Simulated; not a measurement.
**K2S (Fm-3m): the host for defect calculations**

Aim: the runs on the perfect crystal K2S (Fm-3m) that a defect calculation needs first.

Calculated with an electronic-structure code; plane-wave PAW DFT, PBE; relaxation of the host's cell and atoms; PAW set soft_1, in the first sound run; inputs show where later runs differ.

Report form: the programs' logs are mostly left out.

## Step 1: Set-up

It takes space group Fm-3m (No. 225, cubic). Conventional cell: a = 7.414 Å, b = 7.414 Å, c = 7.414 Å, α = 90.00°, β = 90.00°, γ = 90.00°. K has 4 S at 3.21 Å nearest. Nearest to S lie 8 K at 3.21 Å. Farther neighbours and most contacts between anions are not listed.

## Step 2: Host cell relaxation

Lattice and positions are set free, within the symmetry that the program keeps.

Input file cell/input.yaml:

```yaml
crystal:
  lattice:
    - [0.0, 3.7069395, 3.7069395]
    - [3.7069395, 0.0, 3.7069395]
    - [3.7069395, 3.7069395, 0.0]
  atoms:
    - { symbol: K, position: [0.75, 0.75, 0.75] }
    - { symbol: K, position: [0.25, 0.25, 0.25] }
    - { symbol: S, position: [0.0, 0.0, 0.0] }
basis:
  ecutwfc: 420
  xc_grid: 2
hamiltonian:
  xc: pbe
  pseudopotentials: { kind: paw, paw: { folder: soft_1 } }
kpoints:
  mp_grid: { grid: [7, 7, 7] }
scf:
  occupations: { method: fixed }
  max_iter: 100
relax:
  f_tol: 0.005
  max_steps: 60
  cell: {}
output:
  forces: true
  stress: true
checkpoint:
  write: "../cell.run"
  compress: false
  write_wavefunctions: false
  write_every: 100000
```

Run with:

```sh
> dft run input.yaml --threads 4 --pin off --max-ram 17899MiB --backend cpu --events-out ev --progress --plain --runs-dir out
```

Run time: 1.9 s. Hardware: 4 threads of Arm Neoverse V1, shared host; peak memory 0.35 GiB.

Relaxation path:

```csv
step,energy less that of the first step (eV),largest force component (eV/Å),pressure (GPa),volume (Å³)
1,0.0000,0.0000,0.38,101.88
2,-0.0019,0.0000,0.17,103.00
3,-0.0023,0.0000,0.01,103.89
4*,-0.0024,0.0000,0.01,103.89
```

Relaxation steps marked * repeat the geometry before them on a plane-wave basis chosen anew for their cell, so energy and pressure can jump there.

Forces are held to the 48 operations that the run works with; a distortion that breaks them can't arise in this run.

```csv
"conventional cell, symmetrised",before,after,change
a (Å),7.414,7.462,+0.7 %
b (Å),7.414,7.462,+0.7 %
c (Å),7.414,7.462,+0.7 %
volume (Å³/atom),33.96,34.63,+2.0 %
```

The relaxed structure:

```xyz
3
Lattice="0.0000 3.7311 3.7311 3.7311 0.0000 3.7311 3.7311 3.7311 0.0000" Properties=species:S:1:pos:R:3 pbc="T T T"
K     5.5967    5.5967    5.5967
K     1.8656    1.8656    1.8656
S     0.0000    0.0000    0.0000
```

Numbers from this step:

* pressure: 0.006042 GPa

The relaxation ends with a pressure of 0.01 GPa.

## Step 3: Dielectric tensors of the host

The response to a uniform electric field gives the electronic dielectric tensor.

This step: plane-wave PAW DFPT, PBEsol; dielectric tensors, Born charges and zone-centre modes of the host; PAW set soft_1.

Input file eps/input.yaml:

```yaml
crystal:
  lattice:
    - [0.0, 3.7311424242, 3.7311424242]
    - [3.7311424242, 0.0, 3.7311424242]
    - [3.7311424242, 3.7311424242, 0.0]
  atoms:
    - { symbol: K, position: [0.75, 0.75, 0.75] }
    - { symbol: K, position: [0.25, 0.25, 0.25] }
    - { symbol: S, position: [0.0, 0.0, 0.0] }
basis:
  ecutwfc: 420
hamiltonian:
  xc: pbesol
  pseudopotentials: { kind: paw, paw: { folder: soft_1 }, xc_functional: pbe }
kpoints:
  mp_grid: { grid: [6, 6, 6] }
scf:
  occupations: { method: fixed }
  max_iter: 100
phonons:
  method: dfpt
  dielectric: true
  rigid_motions: translations
```

Wall time 17 s (4 threads); peak memory 0.62 GiB; 63 s of CPU time.

Electronic dielectric tensor:

```
3.15 0.00 0.00
0.00 3.15 0.00
0.00 0.00 3.15
```

Static dielectric tensor:

```
6.75 0.00 0.00
0.00 6.75 0.00
0.00 0.00 6.75
```

The electronic dielectric tensor is isotropic, 3.15. The static dielectric tensor is isotropic, 6.75.

## Step 4: Defect free supercell relaxed in its symmetry

This cell, the one that will hold the defects, is built from the relaxed host. Symmetry fixes every atom, so this run gives the energy of the symmetric cell at the supercell's k-points, the reference for the test of stability.

This step: plane-wave PAW DFT, PBE; relaxation of the defect-free supercell in its symmetry; PAW set soft_1.

System of this step: K2S (Fm-3m). The cell holds 48 atoms: 32 K and 16 S. Cell: a = 12.925 Å, b = 12.925 Å, c = 12.925 Å, α = 109.5°, β = 109.5°, γ = 109.5°.

Input file pristine.symmetric/input.yaml:

```yaml
crystal:
  lattice:
    - [-7.4622848483, 7.4622848483, 7.4622848483]
    - [7.4622848483, -7.4622848483, 7.4622848483]
    - [7.4622848483, 7.4622848483, -7.4622848483]
  atoms:
    - { symbol: K, position: [0.0, 0.0, 0.25] }
    - { symbol: K, position: [0.0, 0.25, 0.0] }
    - { symbol: K, position: [0.0, 0.5, 0.75] }
    - { symbol: K, position: [0.0, 0.75, 0.5] }
    - { symbol: K, position: [0.25, 0.0, 0.0] }
    - { symbol: K, position: [0.25, 0.25, 0.75] }
    - { symbol: K, position: [0.25, 0.5, 0.5] }
    - { symbol: K, position: [0.25, 0.75, 0.25] }
[... 36 atom lines left out ...]
    - { symbol: S, position: [0.75, 0.0, 0.25] }
    - { symbol: S, position: [0.75, 0.25, 0.0] }
    - { symbol: S, position: [0.75, 0.5, 0.75] }
    - { symbol: S, position: [0.75, 0.75, 0.5] }
basis:
  ecutwfc: 420
  xc_grid: 2
hamiltonian:
  xc: pbe
  pseudopotentials: { kind: paw, paw: { folder: soft_1 } }
kpoints:
  mp_grid: { grid: [1, 1, 1] }
scf:
  occupations: { method: fermi_dirac, width: 0.01 }
  max_iter: 100
  lower_state_search: "off"
output:
  forces: true
relax:
  f_tol: 0.015
  max_steps: 60
  escape_saddle: false
checkpoint:
  write: "../pristine.symmetric.run"
  compress: false
  write_wavefunctions: false
  write_every: 100000
```

It took 6.7 s on 4 threads; peak memory 1.5 GiB; 25 s of CPU time.

The forces vanish from the start, and no atom moves.

## Step 5: Defect free supercell relaxed from displaced atoms

This step: plane-wave PAW DFT, PBE; relaxation of the defect-free supercell from random displacements, a test of the host's stability; PAW set soft_1.

pristine.rattled/input.yaml, as its differences from pristine.symmetric/input.yaml of step 4:

```diff
@@ -70,6 +70,6 @@
   f_tol: 0.015
-  max_steps: 60
-  escape_saddle: false
+  max_steps: 120
+  random_displacement: { amplitude: 0.06, seed: 7303 }
 checkpoint:
-  write: "../pristine.symmetric.run"
+  write: "../pristine.rattled.run"
   compress: false
```

Run time: 25 s. Hardware: 4 threads; peak memory 1.5 GiB.

Relaxation path:

```csv
step,energy less that of the first step (eV),largest force component (eV/Å)
1,0.0000,0.2194
2,-0.1531,0.0972
3,-0.1849,0.0042
4,-0.1849,0.0042
```

The relaxation ends 3.9 meV an atom lower than the displaced start, with a largest force component of 0.0042 eV/Å.

## Step 6: Host on a dense mesh

This step: plane-wave PAW DFT, PBE; single point of the defect-free host, a test of the k-point sampling; PAW set soft_1.

System of this step: K2S (Fm-3m). It takes space group Fm-3m (No. 225, cubic). Conventional cell: a = 7.462 Å, b = 7.462 Å, c = 7.462 Å, α = 90.00°, β = 90.00°, γ = 90.00°. K has 4 S at 3.23 Å nearest. Nearest to S lie 8 K at 3.23 Å. Farther neighbours and most contacts between anions are not listed.

Input file dense/input.yaml:

```yaml
crystal:
  lattice:
    - [0.0, 3.7311424242, 3.7311424242]
    - [3.7311424242, 0.0, 3.7311424242]
    - [3.7311424242, 3.7311424242, 0.0]
  atoms:
    - { symbol: K, position: [0.75, 0.75, 0.75] }
    - { symbol: K, position: [0.25, 0.25, 0.25] }
    - { symbol: S, position: [0.0, 0.0, 0.0] }
basis:
  ecutwfc: 420
  xc_grid: 2
hamiltonian:
  xc: pbe
  pseudopotentials: { kind: paw, paw: { folder: soft_1 } }
kpoints:
  mp_grid: { grid: [7, 7, 7] }
scf:
  occupations: { method: fermi_dirac, width: 0.01 }
  max_iter: 100
  lower_state_search: "off"
checkpoint:
  write: "../dense.run"
  compress: false
  write_wavefunctions: false
  write_every: 100000
```

Wall time 0.55 s (4 threads); peak memory 0.33 GiB.

## Step 7: Defect free supercell at the zone centre

The supercell is run at the zone centre, to see how far that sampling misses the dense mesh.

System of this step: K2S (Fm-3m). The cell holds 48 atoms: 32 K and 16 S. Its edges and angles: a = 12.925 Å, b = 12.925 Å, c = 12.925 Å, α = 109.5°, β = 109.5°, γ = 109.5°.

pristine.sampling_gamma/input.yaml, as its differences from pristine.rattled/input.yaml of step 5:

```diff
@@ -66,10 +66,4 @@
   lower_state_search: "off"
-output:
-  forces: true
-relax:
-  f_tol: 0.015
-  max_steps: 120
-  random_displacement: { amplitude: 0.06, seed: 7303 }
 checkpoint:
-  write: "../pristine.rattled.run"
+  write: "../pristine.sampling_gamma.run"
   compress: false
```

The job ended after 6.1 s (4 threads; peak memory 1.5 GiB; 23 s of CPU time).

## Step 8: Summary of results

```yaml
primitive_cell_vectors_lengths: 5.277, 5.277, 5.277 Å
electronic_dielectric_constant: 3.15
static_dielectric_constant: 6.75
gap_on_the_k_mesh_of_the_response_run_pbesol: 2.23 eV
supercell_relaxed_in_its_symmetry_less_the_displaced_and_relaxed_one: 0.000 eV
energy_an_atom_at_the_zone_centre_alone_less_that_on_the_dense_mesh: 0.001 eV
```

What this shows: Step 5: The energy fell by 0.185 eV from the randomly displaced start; against the sites as typed, K2 ends farthest off, by 0.01 Å, once the mean shift is taken out. The displaced cell ends within 0.01 eV of the symmetric one relaxed in its symmetry, so no lower structure shows in this supercell. The k-mesh can miss the band edges, so this gap is an upper bound at this level. All at zero temperature.

[Logs are printed without paths, hosts, clocks, repeated set-up lines and the standing remarks that a program may print on its own settings, such as how far it seeks lower states.]

[Hosts, paths, dates, database ids (printed as entryN), source tags and the programs' standing remarks are cut or masked in the printed files.]

[Runs of the host that timed out are not shown.]

[For some hosts the program warned that the k-mesh of the response run may be too coarse for force constants and the static dielectric constant; such warnings are not always shown.]
